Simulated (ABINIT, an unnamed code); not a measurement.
# Quasiparticle gap of AlOCl (Pmmn) in ABINIT, part 2 of 3

How does a plane-wave GW calculation on AlOCl (Pmmn) run from the first input to the gap?

ABINIT 10.8.3; PBEsol and many-body steps on it, plane waves. Known limits of the many-body steps: not at the basis limit; coarse k mesh.

So far. Step 2 (Ground state): The gap is indirect, with the least direct gap 0.23 eV higher.

## Step 3: Bands along the symmetry lines

Level of this step: DFT, PBEsol, plane waves, norm-conserving pseudopotentials (ABINIT).

Levels along a band path, at the cheap level, show where the edges lie and whether the meshes to come will hold them.

run.abi

```
acell 3*1.0 Angstrom
rprim 
  3.141440150000 0.000000000000 0.000000000000
  0.000000000000 3.619023340000 0.000000000000
  0.000000000000 0.000000000000 7.925986600000
ntypat 3
znucl 13 17 8
natom 6
typat 1 1 2 2 3 3
xred 
  0.500000000000 0.000000000000 0.896373420000
  0.000000000000 0.500000000000 0.103626580000
  0.000000000000 0.000000000000 0.685550880000
  0.500000000000 0.500000000000 0.314449120000
  0.500000000000 0.500000000000 0.951388750000
  0.000000000000 0.000000000000 0.048611250000
pp_dirpath "pseudos"
pseudos "Al.upf, Cl.upf, O.upf"
ecut 36
iscf -2
irdden 1
kptopt 0
nkpt 100
kpt 
  0.00000000 0.00000000 0.00000000
  0.06250000 0.00000000 0.00000000
  0.12500000 0.00000000 0.00000000
  0.18750000 0.00000000 0.00000000
  0.25000000 0.00000000 0.00000000
  0.31250000 0.00000000 0.00000000
  0.37500000 0.00000000 0.00000000
  0.43750000 0.00000000 0.00000000
  0.50000000 0.00000000 0.00000000
  0.50000000 0.06250000 0.00000000
  0.50000000 0.12500000 0.00000000
  0.50000000 0.18750000 0.00000000
  0.50000000 0.25000000 0.00000000
  0.50000000 0.31250000 0.00000000
  0.50000000 0.37500000 0.00000000
  0.50000000 0.43750000 0.00000000
  0.50000000 0.50000000 0.00000000
  0.43750000 0.50000000 0.00000000
  0.37500000 0.50000000 0.00000000
  0.31250000 0.50000000 0.00000000
  0.25000000 0.50000000 0.00000000
  0.18750000 0.50000000 0.00000000
  0.12500000 0.50000000 0.00000000
  0.06250000 0.50000000 0.00000000
  0.00000000 0.50000000 0.00000000
  0.00000000 0.43750000 0.00000000
  0.00000000 0.37500000 0.00000000
  0.00000000 0.31250000 0.00000000
  0.00000000 0.25000000 0.00000000
  0.00000000 0.18750000 0.00000000
  0.00000000 0.12500000 0.00000000
  0.00000000 0.06250000 0.00000000
  0.00000000 0.00000000 0.00000000
  0.00000000 0.00000000 0.06250000
  0.00000000 0.00000000 0.12500000
  0.00000000 0.00000000 0.18750000
  0.00000000 0.00000000 0.25000000
  0.00000000 0.00000000 0.31250000
  0.00000000 0.00000000 0.37500000
  0.00000000 0.00000000 0.43750000
  0.00000000 0.00000000 0.50000000
  0.06250000 0.00000000 0.50000000
  0.12500000 0.00000000 0.50000000
  0.18750000 0.00000000 0.50000000
  0.25000000 0.00000000 0.50000000
  0.31250000 0.00000000 0.50000000
  0.37500000 0.00000000 0.50000000
  0.43750000 0.00000000 0.50000000
  0.50000000 0.00000000 0.50000000
  0.50000000 0.06250000 0.50000000
  0.50000000 0.12500000 0.50000000
  0.50000000 0.18750000 0.50000000
  0.50000000 0.25000000 0.50000000
  0.50000000 0.31250000 0.50000000
  0.50000000 0.37500000 0.50000000
  0.50000000 0.43750000 0.50000000
  0.50000000 0.50000000 0.50000000
  0.43750000 0.50000000 0.50000000
  0.37500000 0.50000000 0.50000000
  0.31250000 0.50000000 0.50000000
  0.25000000 0.50000000 0.50000000
  0.18750000 0.50000000 0.50000000
  0.12500000 0.50000000 0.50000000
  0.06250000 0.50000000 0.50000000
  0.00000000 0.50000000 0.50000000
  0.00000000 0.43750000 0.50000000
  0.00000000 0.37500000 0.50000000
  0.00000000 0.31250000 0.50000000
  0.00000000 0.25000000 0.50000000
  0.00000000 0.18750000 0.50000000
  0.00000000 0.12500000 0.50000000
  0.00000000 0.06250000 0.50000000
  0.00000000 0.00000000 0.50000000
  0.50000000 0.00000000 0.00000000
  0.50000000 0.00000000 0.06250000
  0.50000000 0.00000000 0.12500000
  0.50000000 0.00000000 0.18750000
  0.50000000 0.00000000 0.25000000
  0.50000000 0.00000000 0.31250000
  0.50000000 0.00000000 0.37500000
  0.50000000 0.00000000 0.43750000
  0.50000000 0.00000000 0.50000000
  0.00000000 0.50000000 0.00000000
  0.00000000 0.50000000 0.06250000
  0.00000000 0.50000000 0.12500000
  0.00000000 0.50000000 0.18750000
  0.00000000 0.50000000 0.25000000
  0.00000000 0.50000000 0.31250000
  0.00000000 0.50000000 0.37500000
  0.00000000 0.50000000 0.43750000
  0.00000000 0.50000000 0.50000000
  0.50000000 0.50000000 0.00000000
  0.50000000 0.50000000 0.06250000
  0.50000000 0.50000000 0.12500000
  0.50000000 0.50000000 0.18750000
  0.50000000 0.50000000 0.25000000
  0.50000000 0.50000000 0.31250000
  0.50000000 0.50000000 0.37500000
  0.50000000 0.50000000 0.43750000
  0.50000000 0.50000000 0.50000000
istwfk *1
nband 23
nbdbuf 2
tolwfr 1e-08
nstep 40
prtwf 0
prtvol 0
indata_prefix "in"
outdata_prefix "out"
tmpdata_prefix "tmp"
```

The run is started by

```console
> OMP_NUM_THREADS=1 mpirun -n 4 abinit run.abi > log
```

Numbers of over 12 decimals in the logs are rounded to 6 here.

The log of the run:

```text
.Version 10.8.3 of ABINIT. v10.8.2 released Aug 2026.

 Symmetries : space group Pm m n (# 59); Bravais oP (primitive ortho.)
[... echo of the input left out ...]
== DATASET  1 ==================================================================
-   mpi_nproc: 4, omp_nthreads: 1 (-1 if OMP is not activated)

--- !DatasetInfo
iteration_state: {dtset: 1, }
dimensions: {natom: 6, nkpt: 100, mband: 23, nsppol: 1, nspinor: 1, nspden: 1, mpw: 6344, }
cutoff_energies: {ecut:  36.0, pawecutdg:  -1.0, }
electrons: {nelect:   3.20000000E+01, charge:   0.00000000E+00, occopt:   1.00000000E+00, tsmear:   1.00000000E-02, }

 Real(R)+Recip(G) space primitive vectors, cartesian coordinates (Bohr,Bohr^-1):
 R(1)=  5.9364615  0.0000000  0.0000000  G(1)=  0.1684505  0.0000000  0.0000000
 R(2)=  0.0000000  6.8389630  0.0000000  G(2)=  0.0000000  0.1462210  0.0000000
 R(3)=  0.0000000  0.0000000 14.9779440  G(3)=  0.0000000  0.0000000  0.0667648
 Unit cell volume ucvol=  6.0809315E+02 bohr^3
 Angles (23,13,12)=  9.00000000E+01  9.00000000E+01  9.00000000E+01 degrees

 getcut: wavevector=  0.0000  0.0000  0.0000  ngfft=  36  40  90
         ecut(hartree)=     36.000   => boxcut(ratio)=   2.16548

--- Pseudopotential description ------------------------------------------------
- Al Generated using ONCVPSP code by D. R. Hamann
- 13.00000   3.00000  180301                  znucl, zion, pspdat
12 -116133 2 -1 1876                          pspcod,pspxc,lmax,lloc,mmax
     nproj     2     2     2
  pspatm : epsatm=    0.68509285
         --- l  ekb(1:nproj) -->
             0    5.834965    0.726662
             1    6.225605    0.924840
             2   -2.432733   -0.548689
 pspatm: atomic psp has been read  and splines computed

- Cl Generated using ONCVPSP code by D. R. Hamann
- 17.00000   7.00000  180301                  znucl, zion, pspdat
12 -116133 2 -1 1028                          pspcod,pspxc,lmax,lloc,mmax
     nproj     2     2     2
  pspatm : epsatm=    8.95520293
         --- l  ekb(1:nproj) -->
[...]
pspatm: atomic psp has been read  and splines computed

- O Generated using ONCVPSP code by D. R. Hamann
-  8.00000   6.00000  180301                  znucl, zion, pspdat
12 -116133 2 -1 936                           pspcod,pspxc,lmax,lloc,mmax
     nproj     2     2     1
  pspatm : epsatm=    6.22910120
         --- l  ekb(1:nproj) -->
[...]
2   -1.335834
 pspatm: atomic psp has been read  and splines computed

--------------------------------------------------------------------------------

================================================================================
 prteigrs : about to open file out_EIG
 Non-SCF case, kpt    1 (  0.00000  0.00000  0.00000), residuals and eigenvalues=
  3.52E-09  6.46E-09  4.07E-09  3.38E-09  7.20E-09  5.34E-09  5.69E-09  6.59E-09
[...]
4.1511E-02  4.1511E-02  5.0279E-02  5.0279E-02  3.4048E-01  3.4048E-01
  3.6764E-01  3.6764E-01  4.5415E-01  4.5498E-01  4.8203E-01

--- !ResultsGS
iteration_state: {dtset: 1, }
comment   : Summary of ground state results
lattice_vectors:
- [  5.9364615,   0.0000000,   0.0000000, ]
- [  0.0000000,   6.8389630,   0.0000000, ]
- [  0.0000000,   0.0000000,  14.9779440, ]
lattice_lengths: [   5.93646,    6.83896,   14.97794, ]
lattice_angles: [ 90.000,  90.000,  90.000, ] # degrees, (23, 13, 12)
lattice_volume:   6.0809315E+02
convergence: {deltae:  0.000E+00, res2:  0.000E+00, residm:  9.999E-09, diffor:  0.000E+00, }
etotal    :  -7.06954185E+01
entropy   :   0.00000000E+00
fermie    :   8.06201991E-02
cartesian_stress_tensor: null
pressure_GPa: null
xred      :
- [  5.0000E-01,   0.0000E+00,   8.9637E-01, Al]
- [  0.0000E+00,   5.0000E-01,   1.0363E-01, Al]
- [  0.0000E+00,   0.0000E+00,   6.8555E-01, Cl]
- [  5.0000E-01,   5.0000E-01,   3.1445E-01, Cl]
- [  5.0000E-01,   5.0000E-01,   9.5139E-01,  O]
- [  0.0000E+00,   0.0000E+00,   4.8611E-02,  O]
cartesian_forces: null
force_length_stats: {min: null, max: null, mean: null, }

 Integrated electronic density in atomic spheres:
 ------------------------------------------------
 Atom  Sphere_radius  Integrated_density
[...]
================================================================================

 ----iterations are completed or convergence reached----

 Mean square residual over all n,k,spin=   62.143E-10; max=  99.989E-10
 reduced coordinates (array xred) for    6 atoms
[...]
0.500000000000      0.500000000000      0.951388750000
       0.000000000000      0.000000000000      0.048611250000

 cartesian coordinates (angstrom) at end:
    1      1.570720     0.000000     7.104644
    2      0.000000     1.809512     0.821343
    3      0.000000     0.000000     5.433667
    4      1.570720     1.809512     2.492320
    5      1.570720     1.809512     7.540694
    6      0.000000     0.000000     0.385292
 length scales=  1.889726125908  1.889726125908  1.889726125908 bohr
              =  1.000000000000  1.000000000000  1.000000000000 angstroms
 prteigrs : about to open file out_EIG
 Eigenvalues (hartree) for nkpt= 100  k points:
 kpt#   1, nband= 23, wtk=  1.00000, kpt=  0.0000  0.0000  0.0000 (reduced coord)
[...]
kpt#   2, nband= 23, wtk=  1.00000, kpt=  0.0625  0.0000  0.0000 (reduced coord)
[...]
kpt#   3, nband= 23, wtk=  1.00000, kpt=  0.1250  0.0000  0.0000 (reduced coord)
[...]
kpt#  99, nband= 23, wtk=  1.00000, kpt=  0.5000  0.5000  0.4375 (reduced coord)
[...]
0.34085    0.34085    0.36683    0.36683    0.45554    0.45650    0.48074
 kpt# 100, nband= 23, wtk=  1.00000, kpt=  0.5000  0.5000  0.5000 (reduced coord)
  -0.55427   -0.55427   -0.39443   -0.39443   -0.17631   -0.17631   -0.05992   -0.05992
  -0.04681   -0.04681    0.02155    0.02155    0.04151    0.04151    0.05028    0.05028
   0.34048    0.34048    0.36764    0.36764    0.45415    0.45498    0.48203

== END DATASET(S) ==============================================================
================================================================================

 -outvars: echo values of variables after computation  --------
            nband          23
             nkpt         100
          spgroup          59
 [... the other variables as echoed above ...]

 Calculation completed.
```

Numbers from this step:

```
gap                        : 5.723 eV
k of the valence top       : 0.4375, 0, 0.5
k of the conduction bottom : 0, 0, 0
least direct gap           : 5.982 eV
```

The gap is 5.723 eV, −0.026 eV from the run before at this level.

The electronic bands at the labelled points (eV, zero at the top of the highest filled band):

```
    point  band 13  band 14  band 15  band 16  band 17  band 18  band 19  band 20
        Γ    -0.45    -0.34    -0.32    -0.26     5.72     6.88     7.76     8.71
  halfway    -1.28    -0.53    -0.32    -0.25     7.40     8.15     8.21     9.09
        X    -1.13    -1.13    -0.03    -0.03     6.90     6.90    10.05    10.05
  halfway    -1.09    -1.09    -0.62    -0.62     7.05     7.05     8.35     8.35
        S    -1.03    -1.03    -0.79    -0.79     7.33     7.33     7.36     7.36
  halfway    -1.39    -1.39    -1.09    -1.09     8.30     8.30     8.76     8.76
        Y    -1.08    -1.08    -0.27    -0.27     7.58     7.58     8.54     8.54
  halfway    -0.96    -0.61    -0.32    -0.30     6.89     7.55     7.94     8.66
        Γ    -0.45    -0.34    -0.32    -0.26     5.72     6.88     7.76     8.71
  halfway    -0.56    -0.35    -0.34    -0.24     6.06     6.89     7.80     8.58
        Z    -0.52    -0.37    -0.35    -0.23     6.56     6.81     7.67     8.46
  halfway    -1.23    -0.86    -0.41    -0.15     7.14     8.36     8.93     9.39
        U    -0.89    -0.89    -0.03    -0.03     6.89     6.89    10.05    10.05
  halfway    -0.99    -0.99    -0.59    -0.59     6.82     6.82     8.76     8.76
        R    -1.09    -1.09    -0.85    -0.85     7.04     7.04     7.78     7.78
  halfway    -1.38    -1.38    -0.65    -0.65     8.04     8.04     8.92     8.92
        T    -0.65    -0.65    -0.27    -0.27     7.73     7.73     8.21     8.21
  halfway    -0.92    -0.39    -0.39    -0.22     7.11     7.32     8.08     8.68
        Z    -0.52    -0.37    -0.35    -0.23     6.56     6.81     7.67     8.46
jump to X    -1.13    -1.13    -0.03    -0.03     6.90     6.90    10.05    10.05
  halfway    -1.00    -1.00    -0.03    -0.03     6.90     6.90    10.06    10.06
        U    -0.89    -0.89    -0.03    -0.03     6.89     6.89    10.05    10.05
jump to Y    -1.08    -1.08    -0.27    -0.27     7.58     7.58     8.54     8.54
  halfway    -0.82    -0.82    -0.27    -0.27     7.64     7.64     8.39     8.39
        T    -0.65    -0.65    -0.27    -0.27     7.73     7.73     8.21     8.21
jump to S    -1.03    -1.03    -0.79    -0.79     7.33     7.33     7.36     7.36
```

## Step 4: Empty states on the mesh, 4×4×2 mesh, 312 bands

The sums over transitions need many empty states on a uniform mesh; this step solves for them.

run.abi

```
acell 3*1.0 Angstrom
rprim 
  3.141440150000 0.000000000000 0.000000000000
  0.000000000000 3.619023340000 0.000000000000
  0.000000000000 0.000000000000 7.925986600000
ntypat 3
znucl 13 17 8
natom 6
typat 1 1 2 2 3 3
xred 
  0.500000000000 0.000000000000 0.896373420000
  0.000000000000 0.500000000000 0.103626580000
  0.000000000000 0.000000000000 0.685550880000
  0.500000000000 0.500000000000 0.314449120000
  0.500000000000 0.500000000000 0.951388750000
  0.000000000000 0.000000000000 0.048611250000
pp_dirpath "pseudos"
pseudos "Al.upf, Cl.upf, O.upf"
ecut 36
ngkpt 4 4 2
nshiftk 1
shiftk 0 0 0
kptopt 1
chksymbreak 0
iscf -2
irdden 1
istwfk *1
nband 312
nbdbuf 28
tolwfr 1e-09
nstep 60
prtvol 0
indata_prefix "in"
outdata_prefix "out"
tmpdata_prefix "tmp"
```

The log of the run:

```text
.Version 10.8.3 of ABINIT. v10.8.2 released Aug 2026.

 Symmetries : space group Pm m n (# 59); Bravais oP (primitive ortho.)
[... echo of the input left out ...]
== DATASET  1 ==================================================================
-   mpi_nproc: 4, omp_nthreads: 1 (-1 if OMP is not activated)

--- !DatasetInfo
iteration_state: {dtset: 1, }
dimensions: {natom: 6, nkpt: 18, mband: 312, nsppol: 1, nspinor: 1, nspden: 1, mpw: 6344, }
cutoff_energies: {ecut:  36.0, pawecutdg:  -1.0, }
electrons: {nelect:   3.20000000E+01, charge:   0.00000000E+00, occopt:   1.00000000E+00, tsmear:   1.00000000E-02, }

 Real(R)+Recip(G) space primitive vectors, cartesian coordinates (Bohr,Bohr^-1):
 R(1)=  5.9364615  0.0000000  0.0000000  G(1)=  0.1684505  0.0000000  0.0000000
 R(2)=  0.0000000  6.8389630  0.0000000  G(2)=  0.0000000  0.1462210  0.0000000
 R(3)=  0.0000000  0.0000000 14.9779440  G(3)=  0.0000000  0.0000000  0.0667648
 Unit cell volume ucvol=  6.0809315E+02 bohr^3
 Angles (23,13,12)=  9.00000000E+01  9.00000000E+01  9.00000000E+01 degrees

 getcut: wavevector=  0.0000  0.0000  0.0000  ngfft=  36  40  90
         ecut(hartree)=     36.000   => boxcut(ratio)=   2.16548

--- Pseudopotential description ------------------------------------------------
- Al Generated using ONCVPSP code by D. R. Hamann
- 13.00000   3.00000  180301                  znucl, zion, pspdat
12 -116133 2 -1 1876                          pspcod,pspxc,lmax,lloc,mmax
     nproj     2     2     2
  pspatm : epsatm=    0.68509285
         --- l  ekb(1:nproj) -->
             0    5.834965    0.726662
             1    6.225605    0.924840
             2   -2.432733   -0.548689
 pspatm: atomic psp has been read  and splines computed

- Cl Generated using ONCVPSP code by D. R. Hamann
- 17.00000   7.00000  180301                  znucl, zion, pspdat
12 -116133 2 -1 1028                          pspcod,pspxc,lmax,lloc,mmax
     nproj     2     2     2
  pspatm : epsatm=    8.95520293
         --- l  ekb(1:nproj) -->
[...]
pspatm: atomic psp has been read  and splines computed

- O Generated using ONCVPSP code by D. R. Hamann
-  8.00000   6.00000  180301                  znucl, zion, pspdat
12 -116133 2 -1 936                           pspcod,pspxc,lmax,lloc,mmax
     nproj     2     2     1
  pspatm : epsatm=    6.22910120
         --- l  ekb(1:nproj) -->
[...]
2   -1.335834
 pspatm: atomic psp has been read  and splines computed

--------------------------------------------------------------------------------

================================================================================
 prteigrs : about to open file out_EIG
 Non-SCF case, kpt    1 (  0.00000  0.00000  0.00000), residuals and eigenvalues=
  1.24E-10  1.45E-10  1.51E-10  2.14E-10  3.76E-10  1.83E-10  3.35E-10  2.80E-10
  4.32E-10  2.74E-10  2.19E-10  2.04E-10  2.14E-10  1.73E-10  1.88E-10  3.30E-10
  2.32E-10  2.75E-10  4.16E-10  3.15E-10  1.68E-10  3.69E-10  3.39E-10  3.09E-10
[...]
-6.1729E-01 -5.1677E-01 -4.2788E-01 -4.2698E-01 -1.3816E-01 -9.9706E-02
 -6.5067E-02 -3.6459E-02 -6.2115E-03  6.7592E-03  4.8492E-02  5.9939E-02
  6.5196E-02  6.9004E-02  6.9659E-02  7.2071E-02  2.9192E-01  3.3445E-01
[...]
4.3845E+00  4.4126E+00  4.4163E+00  4.4207E+00  4.4232E+00  4.4260E+00
  4.4338E+00  4.4350E+00  4.4358E+00  4.4424E+00  4.4625E+00  4.4751E+00
 prteigrs : prtvol=0 or 1, do not print more k-points.

--- !ResultsGS
iteration_state: {dtset: 1, }
comment   : Summary of ground state results
lattice_vectors:
- [  5.9364615,   0.0000000,   0.0000000, ]
- [  0.0000000,   6.8389630,   0.0000000, ]
- [  0.0000000,   0.0000000,  14.9779440, ]
lattice_lengths: [   5.93646,    6.83896,   14.97794, ]
lattice_angles: [ 90.000,  90.000,  90.000, ] # degrees, (23, 13, 12)
lattice_volume:   6.0809315E+02
convergence: {deltae:  0.000E+00, res2:  0.000E+00, residm:  9.951E-10, diffor:  0.000E+00, }
etotal    :  -7.06954185E+01
entropy   :   0.00000000E+00
fermie    :   8.06201991E-02
cartesian_stress_tensor: null
pressure_GPa: null
xred      :
- [  5.0000E-01,   0.0000E+00,   8.9637E-01, Al]
- [  0.0000E+00,   5.0000E-01,   1.0363E-01, Al]
- [  0.0000E+00,   0.0000E+00,   6.8555E-01, Cl]
- [  5.0000E-01,   5.0000E-01,   3.1445E-01, Cl]
- [  5.0000E-01,   5.0000E-01,   9.5139E-01,  O]
- [  0.0000E+00,   0.0000E+00,   4.8611E-02,  O]
cartesian_forces: null
force_length_stats: {min: null, max: null, mean: null, }

 Integrated electronic density in atomic spheres:
 ------------------------------------------------
 Atom  Sphere_radius  Integrated_density
[...]
================================================================================

 ----iterations are completed or convergence reached----

 Mean square residual over all n,k,spin=   41.180E-11; max=  99.509E-11
 reduced coordinates (array xred) for    6 atoms
[...]
0.500000000000      0.500000000000      0.951388750000
       0.000000000000      0.000000000000      0.048611250000

 cartesian coordinates (angstrom) at end:
    1      1.570720     0.000000     7.104644
    2      0.000000     1.809512     0.821343
    3      0.000000     0.000000     5.433667
    4      1.570720     1.809512     2.492320
    5      1.570720     1.809512     7.540694
    6      0.000000     0.000000     0.385292
 length scales=  1.889726125908  1.889726125908  1.889726125908 bohr
              =  1.000000000000  1.000000000000  1.000000000000 angstroms
 prteigrs : about to open file out_EIG
 Eigenvalues (hartree) for nkpt=  18  k points:
 kpt#   1, nband=312, wtk=  0.03125, kpt=  0.0000  0.0000  0.0000 (reduced coord)
[...]
4.32675    4.32789    4.37668    4.38442    4.38453    4.41265    4.41634    4.42069
   4.42321    4.42596    4.43381    4.43505    4.43583    4.44235    4.46254    4.47510
 prteigrs : prtvol=0 or 1, do not print more k-points.

== END DATASET(S) ==============================================================
================================================================================

 -outvars: echo values of variables after computation  --------
            nband         312
             nkpt          18
          spgroup          59
 [... the other variables as echoed above ...]

 Calculation completed.
```

Numbers from this step:

- gap: 5.750 eV
- k of the valence top: 0.5, 0, 0
- k of the conduction bottom: 0, 0, 0
- least direct gap: 5.982 eV
- k points computed: 18
- lowest point of the top converged band, above the valence top: 111.5275 eV

On this mesh the gap is 5.750 eV.

(Continued in part 3 of 3.)

[Paths, hosts, dates, memory and timing lines, banners, echoed tables and standing remarks are left out of the program output.]

[Logs are printed without paths, hosts, clocks, repeated set-up lines and the standing remarks that a program may print on its own settings, such as how far it seeks lower states.]

[Runs of the session that timed out or met a known fault of the program may be left out.]

[Hosts, paths, dates, database ids (printed as entryN), source tags and the programs' standing remarks are cut or masked in the printed files.]

[G0W0 gaps are taken among the corrected bands and points alone; a level outside them can change the order at an edge.]

[Where the unnamed code stands beside ABINIT at settings called matched, ABINIT's density can come from a denser mesh and the files from another edition; pairs whose starting gaps differed by over 0.03 eV were left out, so agreement reads better than it is.]
